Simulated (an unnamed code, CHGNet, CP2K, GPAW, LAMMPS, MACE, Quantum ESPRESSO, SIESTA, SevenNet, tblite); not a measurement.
# Liquid 67SiO2-18Na2O-15SrO (mol %) at 3000 K (111 atoms): other programs against plane waves

Aim: forces, pressure of liquid 67SiO2-18Na2O-15SrO (mol %) at 3000 K (111 atoms) at one geometry, from other programs and methods, against plane-wave PBE.

Results are calculated, not measured.

### Step 1. The structure

The cell holds 111 atoms (26 Si, 14 Na, 6 Sr and 65 O), with edges of 12.40, 12.40 and 12.40 Å. Recipe: 111 atoms (26 Si, 14 Na, 6 Sr, 65 O) placed at random at 2.73 g/cm³, melted at 4000 K for 10 ps at fixed volume with the Morse and Coulomb pair potential with partial charges (Pedone, Malavasi, Menziani, Cormack and Segre, J. Phys. Chem. B 110, 11780 (2006)). Snapshot at the end of a hold of 10 ps at 3000 K and zero pressure. The density is 2.28 g/cm³.

### Step 2. The reference input

Quantum ESPRESSO 7.5: Kohn-Sham DFT, PBE, SSSP efficiency 1.3.0 pseudopotentials, plane waves. Its input, pw.in:

```
&control
  calculation = 'scf'
  pseudo_dir = './pseudo'
  outdir = './tmp'
  disk_io = 'none'
  tprnfor = .true.
  tstress = .true.
/
&system
  ibrav = 0
  nat = 111
  ntyp = 4
  ecutwfc = 60
  ecutrho = 480
  nosym = .true.
  occupations = 'smearing'
  smearing = 'fd'
  degauss = 0.003675
/
&electrons
  conv_thr = 5.5e-07
  electron_maxstep = 100
  mixing_beta = 0.4
  mixing_mode = 'plain'
  diagonalization = 'david'
/
ATOMIC_SPECIES
Si 28.085 Si.upf
Na 22.990 Na.upf
Sr 87.620 Sr.upf
O 15.999 O.upf
CELL_PARAMETERS angstrom
12.39939 0.00000 0.00000
0.00000 12.39939 0.00000
0.00000 0.00000 12.39939
ATOMIC_POSITIONS crystal
Si 0.68107 0.50186 0.19525
Si 0.22665 0.53161 0.85794
Si 0.14207 0.51019 0.42458
Si 0.73374 0.08766 0.15318
[... 105 atom lines left out ...]
O 0.11252 0.11309 0.52335
O 0.46889 0.05305 0.48498
K_POINTS gamma
```

```console
$ OMP_NUM_THREADS=1 mpirun -np 4 pw.x -in pw.in > output.txt
```

Wall time 7.2 min (4 MPI ranks of Arm Neoverse V1, shared host); peak memory 6.7 GiB; 29 min of CPU time.

It converged with an r.m.s. force component of 3.5 eV/Å and a pressure of 4.7 GPa.

### Step 3. What was run beside it

- CHGNet: machine-learned potential, published weights.
- CP2K 2026.2: Gaussian basis with GTH pseudopotentials and a plane-wave density; labels give functional, basis (MOLOPT sets; SR short-range, UZH the newer set with its own potentials), grid cutoff/relative cutoff and solver (OT: orbital transformation; TRS4, TC2, SIGN: linear-scaling purification with its sparsity filter), or its built-in tight binding.
- GPAW 26.7.0: PAW with atomic orbitals (LCAO), plane waves or a real-space grid of spacing h.
- MACE: machine-learned potential, published weights.
- Quantum ESPRESSO 7.5: plane waves; labels (QE) give functional, pseudopotential set and cutoffs of waves/density.
- SIESTA 5.4.2: numerical atomic orbitals, whose automatically made sets are far from complete, with PseudoDojo norm-conserving potentials that we converted to its format (checked against plane waves on the same files for H, C, O, Si, Ge and Ca alone); labels give functional, basis size, energy shift and mesh cutoff.
- SevenNet: machine-learned potential, published weights.
- tblite 0.8.0: extended tight binding, driven from Python.

All use the same cell and atoms, and the electronic-structure runs the same k-mesh.

### Step 4. All runs compared

Differences are against the reference: forces as r.m.s. over components, share as that over the reference's r.m.s. force, slope as the fitted ratio of a run's forces to the reference's.

```
                                                          run  Δ force, r.m.s. (meV/Å)  share (%)  slope  Δ pressure (GPa)  cores  CPU time  memory (GiB)
                                                    reference                        -          -      -                 -      4    29 min           6.7
                                       CHGNet 0.3.0 potential                      297       8.50  0.978            -0.490      1         -             -
        CP2K PBE, DZVP-MOLOPT-SR, 1200/60 Ry, diagonalisation                      195       5.58  0.967            -0.284      2         -             -
CP2K PBE, DZVP-MOLOPT-SR, 420/60 Ry, diagonalisation (coarse)                      264       7.57  0.963            -0.213      2         -             -
CP2K PBE, SZV-MOLOPT-SR, 1200/60 Ry, diagonalisation (coarse)                     1471       42.1  1.250              15.9      2         -             -
                                 GPAW PBE, LCAO dzp, h 0.18 Å                      447       12.8  1.089                 -      2         -             -
                                GPAW RPBE, LCAO dzp, h 0.18 Å                      533       15.3  1.108                 -      2         -             -
                                  MACE MP-0b2 small potential                      206       5.90  0.983            -0.111      1         -             -
                                  QE PBE, gbrv-1.5, 40/200 Ry                     47.3       1.35  0.990            -0.011      4    14 min           2.8
                  SIESTA PBE, DZP, shift 0.01 Ry, mesh 500 Ry                      280       8.03  1.033              1.24      4         -             -
          SIESTA PBE, SZ, shift 0.01 Ry, mesh 500 Ry (coarse)                     1548       44.3  1.270              12.5      1         -             -
         SIESTA PBE, SZP, shift 0.01 Ry, mesh 500 Ry (coarse)                      719       20.6  1.156              4.54      2         -             -
                                      SevenNet l3i5 potential                      180       5.16  0.976            -0.345      1         -             -
                                              tblite GFN1-xTB                      898       25.7  0.984             -7.04      1         -             -
```

Rows marked coarse were listed beforehand as settings not expected to be converged; some can still land near the reference.

Left out, with forces off by over 50 eV/Å: CP2K PBE, SZV-MOLOPT-SR, 1200/60 Ry, TC2 filter 1e-04, SCF 1e-05 and CP2K PBE, SZV-MOLOPT-SR, 1200/60 Ry, TC2 filter 1e-06, SCF 1e-06.

Runs without a result: CP2K GFN1-xTB, diagonalisation (not converged); CP2K PBE, SZV-MOLOPT-SR, 1200/60 Ry, TC2 filter 1e-07, SCF 1e-07 (cut off at its time limit).

CPU time is summed over cores on shared hosts, so it is rough.

### Step 5. Findings

Forces lie from 1.4 % (QE PBE, gbrv-1.5, 40/200 Ry) to 44 % (SIESTA PBE, SZ, shift 0.01 Ry, mesh 500 Ry, coarse) of the reference's r.m.s. force of 3.5 eV/Å away from it. Other PBE runs on plane waves or a grid: QE PBE, gbrv-1.5, 40/200 Ry 1.4 % of the r.m.s. force; the reference has errors of its own, so differences under a few per cent don't tell which side is nearer the exact PBE result. The PBE runs in local orbitals, coarse settings apart, differ by 5.6 % (CP2K PBE, DZVP-MOLOPT-SR, 1200/60 Ry, diagonalisation) to 13 % (GPAW PBE, LCAO dzp, h 0.18 Å); basis, grid and potentials can all enter. Tight binding differs by 26 % (tblite GFN1-xTB); it is another model, with fitted parameters of its own, and the xTB methods hold dispersion.

Machine-learned potentials differ by 5.2 % (SevenNet l3i5 potential) to 8.5 % (CHGNet 0.3.0 potential); they were trained on other programs' data. Rows with another functional or a dispersion term differ by 15 % (GPAW RPBE, LCAO dzp, h 0.18 Å), which mixes the change of model with differences of basis and potentials. Runs with settings chosen to be coarse differ by 7.6 % (CP2K PBE, DZVP-MOLOPT-SR, 420/60 Ry, diagonalisation) to 44 % (SIESTA PBE, SZ, shift 0.01 Ry, mesh 500 Ry), their programs' other errors included. SIESTA PBE, SZ, shift 0.01 Ry, mesh 500 Ry stiffens the forces by a factor of 1.27 while following their directions (correlation 0.964); the slopes of the 3 SIESTA runs lie between 1.03 and 1.27. From CP2K PBE, DZVP-MOLOPT-SR, 420/60 Ry, diagonalisation to the finer CP2K PBE, DZVP-MOLOPT-SR, 1200/60 Ry, diagonalisation the share falls from 7.6 to 5.6 %. Pressures at PBE, coarse settings apart, lie -0.28 to +1.24 GPa from the reference's.

**Limits.** Periodic xTB results under one method name differ between programs and library versions. The potentials hold different valence shells: 680 electrons in the reference, 652 in GPAW; this bears on differences. The reference's pressure holds the uncorrected Pulay stress of its 60 Ry basis, so small pressure differences may be the reference's own error. The frame stands for 3000 K, but pressures are static and levels are smeared at 580 K, under the temperature of the frame, which matters where levels are partly filled. Machine-learned potentials mimic data converged in k, so the reference's own k-point error enters their differences. The network of bonds at the start is that of the classical potential that made the cell, and needn't be the one that DFT or experiment would give. The reference's stress is far from hydrostatic: its diagonal is 6.9, 0.9, 6.3 GPa, compression counted positive. The electronic-structure runs sample only Γ, in a cell whose shortest periodic width is 12 Å. Where levels are smeared, the DFT runs use Fermi–Dirac occupations at 580 K (0.05 eV), and energies are free energies. The reference's cutoffs and mesh weren't converged further here.

[Logs are printed without paths, hosts, clocks, repeated set-up lines and the standing remarks that a program may print on its own settings, such as how far it seeks lower states.]

[Hosts, paths, dates, database ids (printed as entryN), source tags and the programs' standing remarks are cut or masked in the printed files.]

[Cells were taken only where this reference lay near another plane-wave run.]
